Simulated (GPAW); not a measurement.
Entries from a set of simulations; values are calculated unless marked as measured.

```
NaI: optical spectrum from first principles
1.0
     0.00000    3.23640    3.23640
     3.23640    0.00000    3.23640
     3.23640    3.23640    0.00000
I Na
1 1
Direct
  0.50000 0.50000 0.50000
  0.00000 0.00000 0.00000
# method: DFT, PBE, plane-wave PAW (GPAW data sets), scalar-relativistic, RPA, optical limit
# program: GPAW 26.7.0
# settings: response mesh 9×9×9, line width 0.15 eV, local field cutoff 50 eV, cutoff 500 eV, RPA kernel
# cost: 1 run, 7.6 s in all on 1 thread of Arm Neoverse V2, shared host (the runs of this entry)
# notes: Excitons and phonon-assisted transitions are missing; PBE gaps are as a rule too small, which pulls the onset down and ε∞ up. Distinct maxima of Im ε, read by a parabola through the highest points, lie at 5.82 eV (5.0), 8.28 eV (3.5) and 9.26 eV (2.9). Spin-orbit coupling is left out although heavy atoms are present.
# electronic dielectric constant ε∞, mean over x, y and z (by symmetry where fewer were run) (RPA): 3.04
# main peak of Im epsilon, first axis: 5.82 eV
```

[Machine, clock and banner lines and Python warnings are left out of the logs.]

[Logs are printed without paths, hosts, clocks, repeated set-up lines and the standing remarks that a program may print on its own settings, such as how far it seeks lower states.]

[Hosts, paths, dates, database ids (printed as entryN), source tags and the programs' standing remarks are cut or masked in the printed files.]
